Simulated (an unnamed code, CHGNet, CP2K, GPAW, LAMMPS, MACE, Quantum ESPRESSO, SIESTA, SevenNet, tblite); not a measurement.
## Running glassy 60SiO2-7Al2O3-17Li2O-17SrO (mol %) (89 atoms) with CP2K

Wanted: CP2K inputs and outputs for glassy 60SiO2-7Al2O3-17Li2O-17SrO (mol %) (89 atoms), checked against a plane-wave reference.

Program: CP2K 2026.2. Level of theory: the method is named at each step. Results are calculated unless marked as measured.

## 1. Set-up

The cell holds 89 atoms: 18 Si, 4 Al, 10 Li, 5 Sr and 52 O. Cell: a = 10.427 Å, b = 10.427 Å, c = 10.427 Å, α = 90.0°, β = 90.0°, γ = 90.0°. 89 atoms (18 Si, 4 Al, 10 Li, 5 Sr, 52 O) placed at random at 2.76 g/cm³, melted at 4000 K for 10 ps at fixed volume with the Morse and Coulomb pair potential with partial charges (Pedone, Malavasi, Menziani, Cormack and Segre, J. Phys. Chem. B 110, 11780 (2006)). Quenched from 4000 K to 300 K at 50 K/ps and fixed volume, held 10 ps at zero pressure.

The yardstick, on the same geometry:

* method: Kohn-Sham DFT, PBE, PAW, plane waves (unnamed code); cutoff 420 eV, Γ point, fermi-dirac smearing of 0.05 eV; PAW set soft_2
* r.m.s. force component: 1.436 eV/Å
* longest force: 6.462 eV/Å
* pressure: 4.327 GPa
* gap (highest filled to lowest empty level): 2.464 eV
* SCF cycles: 9
* time: 12 s on 4 threads of Arm Neoverse V2, shared host
* CPU time: 45 s

## 2. PBE, DZVP-MOLOPT-SR, 800/50 Ry, OT DIIS

Method: Kohn-Sham DFT, PBE, GTH-PBE pseudopotentials, Gaussian and plane waves, DZVP-MOLOPT-SR-GTH, orbital transformation.

Contents of input.inp:

```
&GLOBAL
  PROJECT cell
  RUN_TYPE ENERGY_FORCE
  PRINT_LEVEL LOW
&END GLOBAL
&FORCE_EVAL
  METHOD QS
  STRESS_TENSOR ANALYTICAL
  &DFT
    BASIS_SET_FILE_NAME BASIS_MOLOPT
    POTENTIAL_FILE_NAME GTH_POTENTIALS
    &MGRID
      CUTOFF 800
      REL_CUTOFF 50
      NGRIDS 5
    &END MGRID
    &QS
      EPS_DEFAULT 1.0E-12
    &END QS
    &SCF
      SCF_GUESS ATOMIC
      EPS_SCF 1.0E-06
      MAX_SCF 30
      &OT
        MINIMIZER DIIS
        PRECONDITIONER FULL_ALL
        ENERGY_GAP 0.001
      &END OT
      &OUTER_SCF
        EPS_SCF 1.0E-06
        MAX_SCF 8
      &END OUTER_SCF
      &PRINT
        &RESTART OFF
        &END RESTART
      &END PRINT
    &END SCF
    &XC
      &XC_FUNCTIONAL PBE
      &END XC_FUNCTIONAL
    &END XC
    &PRINT
      &MULLIKEN ON
      &END MULLIKEN
      &HIRSHFELD ON
        SHAPE_FUNCTION DENSITY
      &END HIRSHFELD
      &MO_CUBES
        NHOMO 1
        NLUMO 4
        WRITE_CUBE F
      &END MO_CUBES
    &END PRINT
  &END DFT
  &SUBSYS
    &CELL
      A 10.42707 0.00000 0.00000
      B 0.00000 10.42707 0.00000
      C 0.00000 0.00000 10.42707
    &END CELL
    &COORD
      SCALED
      Si 0.38891 0.04161 0.08190
      Si 0.29699 0.19417 0.56604
      Si 0.69916 0.28982 0.75808
      Si 0.73877 0.70078 0.87668
      Si 0.46427 0.01945 0.38343
      Si 0.86860 0.26227 0.15215
      Si 0.67350 0.71874 0.29614
      Si 0.50936 0.47323 0.26135
      Si 0.67557 0.75408 0.60240
      Si 0.24135 0.39617 0.35179
      Si 0.14709 0.17754 0.15864
      Si 0.11655 0.83143 0.60105
      Si 0.39327 0.77373 0.53880
      Si 0.66792 0.43309 0.00986
      Si 0.08012 0.91100 0.30871
      Si 0.02659 0.22260 0.64873
      Si 0.23767 0.53013 0.96169
      Si 0.65497 0.44637 0.50709
      Al 0.23299 0.79106 0.09924
      Al 0.98641 0.86658 0.89933
      Al 0.94671 0.41461 0.42158
      Al 0.80603 0.02047 0.73817
      Li 0.21731 0.81893 0.84280
      Li 0.25154 0.23811 0.85790
      Li 0.99826 0.33774 0.93347
      Li 0.16285 0.64244 0.42024
      Li 0.52708 0.81106 0.05870
      Li 0.68895 0.09431 0.98085
      Li 0.63515 0.06484 0.22692
      Li 0.37030 0.70056 0.29383
      Li 0.80514 0.93194 0.12936
      Li 0.44846 0.28144 0.92794
      Sr 0.98833 0.52138 0.74012
      Sr 0.99852 0.59845 0.14368
      Sr 0.83467 0.02782 0.41090
      Sr 0.40471 0.48409 0.70945
      Sr 0.48946 0.98309 0.77158
      O 0.80434 0.47334 0.48156
      O 0.43560 0.06260 0.23305
      O 0.69380 0.57781 0.96748
      O 0.61588 0.35708 0.88292
      O 0.49598 0.09404 0.99768
      O 0.51557 0.78982 0.63008
      O 0.35832 0.89543 0.06582
      O 0.72983 0.66710 0.72613
      O 0.15136 0.14828 0.57530
      O 0.57590 0.56386 0.55252
      O 0.11990 0.05279 0.25948
      O 0.07385 0.68495 0.59065
      O 0.27356 0.84661 0.61421
      O 0.75586 0.89281 0.64661
      O 0.36922 0.20963 0.70025
      O 0.90444 0.30349 0.30059
      O 0.28641 0.32628 0.48291
      O 0.69574 0.75242 0.44831
      O 0.68075 0.13761 0.76631
[... 29 atom lines left out ...]
      O 0.64889 0.83882 0.21215
      O 0.38139 0.09263 0.48792
      O 0.21374 0.27614 0.24757
      O 0.86733 0.97876 0.89778
    &END COORD
    &KIND Si
      BASIS_SET DZVP-MOLOPT-SR-GTH-q4
      POTENTIAL GTH-PBE-q4
    &END KIND
    &KIND Al
      BASIS_SET DZVP-MOLOPT-SR-GTH-q3
      POTENTIAL GTH-PBE-q3
    &END KIND
    &KIND Li
      BASIS_SET DZVP-MOLOPT-SR-GTH-q3
      POTENTIAL GTH-PBE-q3
    &END KIND
    &KIND Sr
      BASIS_SET DZVP-MOLOPT-SR-GTH-q10
      POTENTIAL GTH-PBE-q10
    &END KIND
    &KIND O
      BASIS_SET DZVP-MOLOPT-SR-GTH-q6
      POTENTIAL GTH-PBE-q6
    &END KIND
  &END SUBSYS
  &PRINT
    &FORCES ON
    &END FORCES
    &STRESS_TENSOR ON
    &END STRESS_TENSOR
  &END PRINT
&END FORCE_EVAL
```

The run is started by

```bash
> OMP_NUM_THREADS=2 cp2k.psmp -i input.inp > output.txt
```

Numbers of over 12 decimals in the logs are rounded to 6 here.

The program printed:

```text
CP2K| version string:                                       CP2K version 2026.2
 CP2K| Input file name                                                 input.inp
 GLOBAL| Basis set file name                                        BASIS_MOLOPT
 GLOBAL| Potential file name                                      GTH_POTENTIALS
 GLOBAL| Run type                                                   ENERGY_FORCE
 GLOBAL| Total number of message passing processes                             1
 GLOBAL| Number of threads for this process                                    2
 TOTAL NUMBERS AND MAXIMUM NUMBERS
  Total number of            - Atomic kinds:                                   5
                             - Atoms:                                         89
                             - Shell sets:                                    89
                             - Shells:                                       440
                             - Primitive Cartesian functions:                428
                             - Cartesian basis functions:                   1171
                             - Spherical basis functions:                   1092
  Maximum angular momentum of- Orbital basis functions:                        2
                             - Local part of the GTH pseudopotential:          6
                             - Non-local part of the GTH pseudopotential:      3
 SCF PARAMETERS         Density guess:                                    ATOMIC
                        max_scf:                                              30
                        eps_scf:                                        1.00E-06
                        Outer loop SCF in use
                        eps_scf                                         1.00E-06
                        max_scf                                                8
 Extrapolation method: initial_guess
 Number of electrons:                                                        476
[... lines left out ...]
  Step     Update method      Convergence         Total energy    Change
[... lines left out ...]
  Total energy:                                             -1145.807777
[... lines left out ...]
  Preconditioner : FULL_ALL            : diagonalization, state selective
  Precond_solver : DEFAULT
  stepsize       :    0.15000000                  energy_gap     :    0.00100000
  eps_taylor     :   0.10000E-15                  max_taylor     :             4
  ----------------------------------- OT ---------------------------------------
  Step     Update method      Convergence         Total energy    Change
[...]
5 OT DIIS     0.15E+00     0.00000105     -1145.8087518596 -7.08E-08
     6 OT DIIS     0.15E+00     0.00000025     -1145.8087518710 -1.13E-08
  *** SCF run converged in     6 steps ***
  Electronic density on regular grids:       -476.0000000000       -0.0000000000
  Core density on regular grids:              475.9999999996       -0.0000000004
  Total charge density on r-space grids:       -0.0000000004
  Total charge density g-space grids:          -0.0000000004
  Overlap energy of the core charge distribution:               1.33318e-06
  Self energy of the core charge distribution:              -2723.894285
  Core Hamiltonian energy:                                    741.897797
  Hartree energy:                                            1089.923414
  Exchange-correlation energy:                               -253.735680
  Total energy:                                             -1145.808752
  outer SCF iter =    2 RMS gradient =   0.25E-06 energy =      -1145.8087518710
  outer SCF loop converged in   2 iterations or   36 steps
 !-----------------------------------------------------------------------------!
                     Mulliken Population Analysis
 #  Atom  Element  Kind  Atomic population                           Net charge
       1     Si       1          3.346921                              0.653079
       2     Si       1          3.228872                              0.771128
       3     Si       1          3.215945                              0.784055
[...]
88     O        5          6.388746                             -0.388746
      89     O        5          6.736704                             -0.736704
 # Total charge                            476.000000                 -0.000000
 !-----------------------------------------------------------------------------!
 !-----------------------------------------------------------------------------!
                           Hirshfeld Charges
  #Atom  Element  Kind  Ref Charge     Population                    Net charge
      1       Si     1       4.000          3.483                         0.517
      2       Si     1       4.000          3.505                         0.495
      3       Si     1       4.000          3.480                         0.520
[...]
88       O      5       6.000          6.272                        -0.272
     89       O      5       6.000          6.387                        -0.387
  Total Charge                                                            0.000
 !-----------------------------------------------------------------------------!
  Eigenvalues of the occupied subspace spin            1
      -1.54031893     -1.53915079     -1.52402720     -1.52244493
      -1.51018922     -1.50934927     -1.50907759     -1.50598724
      -1.48880043     -1.48732911     -1.16901068     -1.12761671
[...]
0.11498854      0.11724834      0.12417251      0.12731265
       0.15148341      0.15682006
 Fermi Energy [eV] :    4.267291
  Using OT eigensolver for additional unoccupied orbitals spin            1
  Lowest Eigenvalues of the unoccupied subspace spin            1
 WARNING : did not converge in ot_eigensolver
 number of iterations          299  exceeded maximum
 current gradient / target gradient   2.5587826716243884E-005  /    1.0000000000000001E-005
       0.24178095      0.27555805      0.29869222      0.30738452
 HOMO - LUMO gap [eV] :    2.311903
 ENERGY| Total FORCE_EVAL ( QS ) energy [hartree]          -1145.808752
 FORCES| Atomic forces [hartree/bohr]
 FORCES|   Atom     x               y               z               |f|
 FORCES|      1 -1.89796768E-02  1.59250885E-02  9.15220025E-02   9.48162092E-02
 FORCES|      2 -1.10146843E-02 -1.06279424E-02 -1.43608288E-04   1.53067649E-02
 FORCES|      3  4.36225190E-02  4.71941473E-02 -2.64698961E-02   6.95044395E-02
[...]
FORCES|     88  1.92574172E-02  4.14668807E-02  2.24256803E-02   5.09240754E-02
 FORCES|     89 -2.14488938E-02  2.70792978E-02 -8.22320906E-03   3.55100631E-02
 FORCES| Sum    -2.84555397E-03  4.34208277E-04  2.50258610E-05
 FORCES| Total atomic force                                       2.87860045E-03
 STRESS| Analytical stress tensor [bar]
 STRESS|                        x                   y                   z
 STRESS|      x        5.75882762396E+04  -5.45489806394E+03  -1.11614784477E+04
 STRESS|      y       -5.45489806394E+03   5.35499156813E+04   1.29469319993E+04
 STRESS|      z       -1.11614784477E+04   1.29469319993E+04   2.15501560905E+04
 STRESS| 1/3 Trace                                             4.42294493371E+04
```

Banners, paths, timers and routine set-up lines are dropped from the logs unmarked, and long logs keep their key lines alone; longer cuts are marked.

The solver for the empty levels stopped short of its threshold, so the gap is rough.

Numbers from this run, and their distance from the reference:

```
r.m.s. force component                           : 1.451 eV/Å
r.m.s. difference of force components            : 88.36 meV/Å
longest difference of force vectors              : 436.9 meV/Å
force difference over r.m.s. force               : 6.154 %
slope of forces against the reference's          : 1.009
correlation of force components                  : 0.9982
gap (highest filled to lowest empty level) : 2.312 eV
gap difference                                   : -0.1519 eV
pressure                                         : 4.423 GPa
pressure difference                              : 0.0955 GPa
```

Length of the force difference by element (eV/Å):

| element | atoms | mean | most |
| --- | --- | --- | --- |
| Al | 4 | 0.14 | 0.20 |
| Li | 10 | 0.11 | 0.17 |
| O | 52 | 0.11 | 0.23 |
| Si | 18 | 0.21 | 0.44 |
| Sr | 5 | 0.15 | 0.17 |

A closer look about O62, which bears the longest force: 9 atoms, nearest first, numbered in the order of the input, with positions taken from that point.

| atom | x | y | z | distance (Å) | Hirshfeld charge (e) | Fx | Fy | Fz (eV/Å) |
| --- | --- | --- | --- | --- | --- | --- | --- | --- |
| O62 | 0.00 | 0.00 | 0.00 | 0.00 | -0.41 | 3.74 | -5.02 | -0.92 |
| Si17 | -0.84 | 1.25 | 0.09 | 1.51 | 0.41 | 0.61 | 3.35 | -3.64 |
| Li32 | 1.36 | -1.34 | -0.26 | 1.92 | 0.22 | 0.34 | 0.24 | 0.78 |
| Li24 | -0.70 | -1.79 | -0.99 | 2.16 | 0.23 | -1.24 | 0.30 | -0.63 |
| O67 | -2.34 | 0.87 | 0.13 | 2.50 | -0.39 | -4.66 | -1.29 | -0.06 |
| O64 | -0.52 | 2.21 | -1.27 | 2.60 | -0.41 | -0.15 | 0.03 | 0.27 |
| O80 | -0.62 | 2.29 | 1.26 | 2.69 | -0.30 | 1.04 | 2.01 | 3.69 |
| Sr36 | 0.90 | 0.77 | -2.54 | 2.80 | 0.60 | 0.17 | 0.32 | -0.96 |
| O85 | 2.61 | 0.16 | 1.83 | 3.19 | -0.24 | -0.76 | -0.98 | -1.74 |

Forces lie 6.2 % from the reference's.

## 3. PBE, DZVP-MOLOPT-SR, 800/50 Ry, TRS4 filter 1e-07, SCF 1e-07

Method: Kohn-Sham DFT, PBE, GTH-PBE pseudopotentials, Gaussian and plane waves, DZVP-MOLOPT-SR-GTH, linear-scaling purification of the density matrix.

Changes to input.inp since step 2:

```diff
@@ -17,22 +17,14 @@
     &QS
-      EPS_DEFAULT 1.0E-12
+      EPS_DEFAULT 1.0E-10
+      LS_SCF T
     &END QS
-    &SCF
-      SCF_GUESS ATOMIC
-      EPS_SCF 1.0E-06
-      MAX_SCF 30
-      &OT
-        MINIMIZER DIIS
-        PRECONDITIONER FULL_ALL
-        ENERGY_GAP 0.001
-      &END OT
-      &OUTER_SCF
-        EPS_SCF 1.0E-06
-        MAX_SCF 8
-      &END OUTER_SCF
-      &PRINT
-        &RESTART OFF
-        &END RESTART
-      &END PRINT
-    &END SCF
+    &LS_SCF
+      PURIFICATION_METHOD TRS4
+      EPS_FILTER 1.0E-07
+      EPS_SCF 1.0E-07
+      MAX_SCF 60
+      S_PRECONDITIONER ATOMIC
+      MIXING_FRACTION 0.45
+      REPORT_ALL_SPARSITIES F
+    &END LS_SCF
     &XC
@@ -44,10 +36,2 @@
       &END MULLIKEN
-      &HIRSHFELD ON
-        SHAPE_FUNCTION DENSITY
-      &END HIRSHFELD
-      &MO_CUBES
-        NHOMO 1
-        NLUMO 4
-        WRITE_CUBE F
-      &END MO_CUBES
     &END PRINT
@@ -60,6 +44,6 @@
     &END CELL
-    &COORD
-      SCALED
-[... 89 atom lines left out: the same atoms as in the first run ...]
-    &END COORD
+    &TOPOLOGY
+      COORD_FILE_NAME structure.xyz
+      COORD_FILE_FORMAT XYZ
+    &END TOPOLOGY
     &KIND Si
```

Contents of structure.xyz:

```xyz
89

Si 4.05519 0.43387 0.85398
Si 3.09674 2.02462 5.90214
Si 7.29019 3.02197 7.90455
Si 7.70321 7.30708 9.14120
Si 4.84098 0.20281 3.99805
Si 9.05695 2.73471 1.58648
Si 7.02263 7.49435 3.08787
Si 5.31113 4.93440 2.72511
Si 7.04422 7.86284 6.28127
Si 2.51657 4.13089 3.66814
Si 1.53372 1.85122 1.65415
Si 1.21528 8.66938 6.26719
Si 4.10065 8.06774 5.61811
Si 6.96445 4.51586 0.10281
Si 0.83542 9.49906 3.21894
Si 0.27726 2.32107 6.76435
Si 2.47820 5.52770 10.02761
Si 6.82942 4.65433 5.28746
Al 2.42940 8.24844 1.03478
Al 10.28537 9.03589 9.37738
[... 65 atom lines left out ...]
O 6.76602 8.74643 2.21210
O 3.97678 0.96586 5.08758
O 2.22868 2.87933 2.58143
O 9.04371 10.20560 9.36121
```

The program printed:

```text
CP2K| version string:                                       CP2K version 2026.2
 CP2K| Input file name                                                 input.inp
 GLOBAL| Basis set file name                                        BASIS_MOLOPT
 GLOBAL| Potential file name                                      GTH_POTENTIALS
 GLOBAL| Run type                                                   ENERGY_FORCE
 GLOBAL| Total number of message passing processes                             1
 GLOBAL| Number of threads for this process                                    2
 TOTAL NUMBERS AND MAXIMUM NUMBERS
  Total number of            - Atomic kinds:                                   5
                             - Atoms:                                         89
[... lines left out ...]
 Re-scaling the density matrix to get the right number of electrons
[... lines left out ...]
 SCF run converged in    12 steps.
 !-----------------------------------------------------------------------------!
                     Mulliken Population Analysis
 #  Atom  Element  Kind  Atomic population                           Net charge
       1     Si       1          3.346996                              0.653004
       2     Si       1          3.228932                              0.771068
       3     Si       1          3.216262                              0.783738
[...]
88     O        5          6.388789                             -0.388789
      89     O        5          6.736423                             -0.736423
 # Total charge                            476.000012                 -0.000012
 !-----------------------------------------------------------------------------!
 ENERGY| Total FORCE_EVAL ( QS ) energy [hartree]          -1145.808720
 FORCES| Atomic forces [hartree/bohr]
 FORCES|   Atom     x               y               z               |f|
 FORCES|      1 -1.89151330E-02  1.59568521E-02  9.13952837E-02   9.46863310E-02
 FORCES|      2 -1.08519230E-02 -1.05371418E-02  7.53929188E-05   1.51261784E-02
 FORCES|      3  4.40341925E-02  4.73346256E-02 -2.63229791E-02   6.98031240E-02
[...]
FORCES|     88  1.92893667E-02  4.14639389E-02  2.24575849E-02   5.09478264E-02
 FORCES|     89 -2.13863180E-02  2.70517531E-02 -8.27384506E-03   3.54630576E-02
 FORCES| Sum    -2.84026642E-03  4.32100773E-04  2.81768273E-05
 FORCES| Total atomic force                                       2.87308516E-03
 STRESS| Analytical stress tensor [bar]
 STRESS|                        x                   y                   z
 STRESS|      x        5.76236812631E+04  -5.37987405306E+03  -1.11381075917E+04
 STRESS|      y       -5.37987405306E+03   5.36245840824E+04   1.29150856886E+04
 STRESS|      z       -1.11381075917E+04   1.29150856886E+04   2.17640877864E+04
 STRESS| 1/3 Trace                                             4.43374510440E+04
```

Compared with the plane-wave run:

| Property | Result |
| --- | --- |
| r.m.s. force component | 1.454 eV/Å |
| r.m.s. difference of force components | 92.58 meV/Å |
| longest difference of force vectors | 461.6 meV/Å |
| force difference over r.m.s. force | 6.449 % |
| slope of forces against the reference's | 1.011 |
| correlation of force components | 0.998 |
| pressure | 4.434 GPa |
| pressure difference | 0.1063 GPa |
| energy less the same-level run's | 0.0099 meV/atom |
| r.m.s. force difference from the same-level run | 11.39 meV/Å |

Against the first run (6.2 %), the force difference from the reference is 6.4 % (12 SCF steps against 36).

(Part 1 of 2 ends here.)

[Also dropped from logs without a mark: logging warnings of Python, and SIESTA's first energy breakdown and zero terms.]

[Logs are printed without paths, hosts, clocks, repeated set-up lines and the standing remarks that a program may print on its own settings, such as how far it seeks lower states.]

[Hosts, paths, dates, database ids (printed as entryN), source tags and the programs' standing remarks are cut or masked in the printed files.]

[This study's Quantum ESPRESSO runs used version 7.5.]
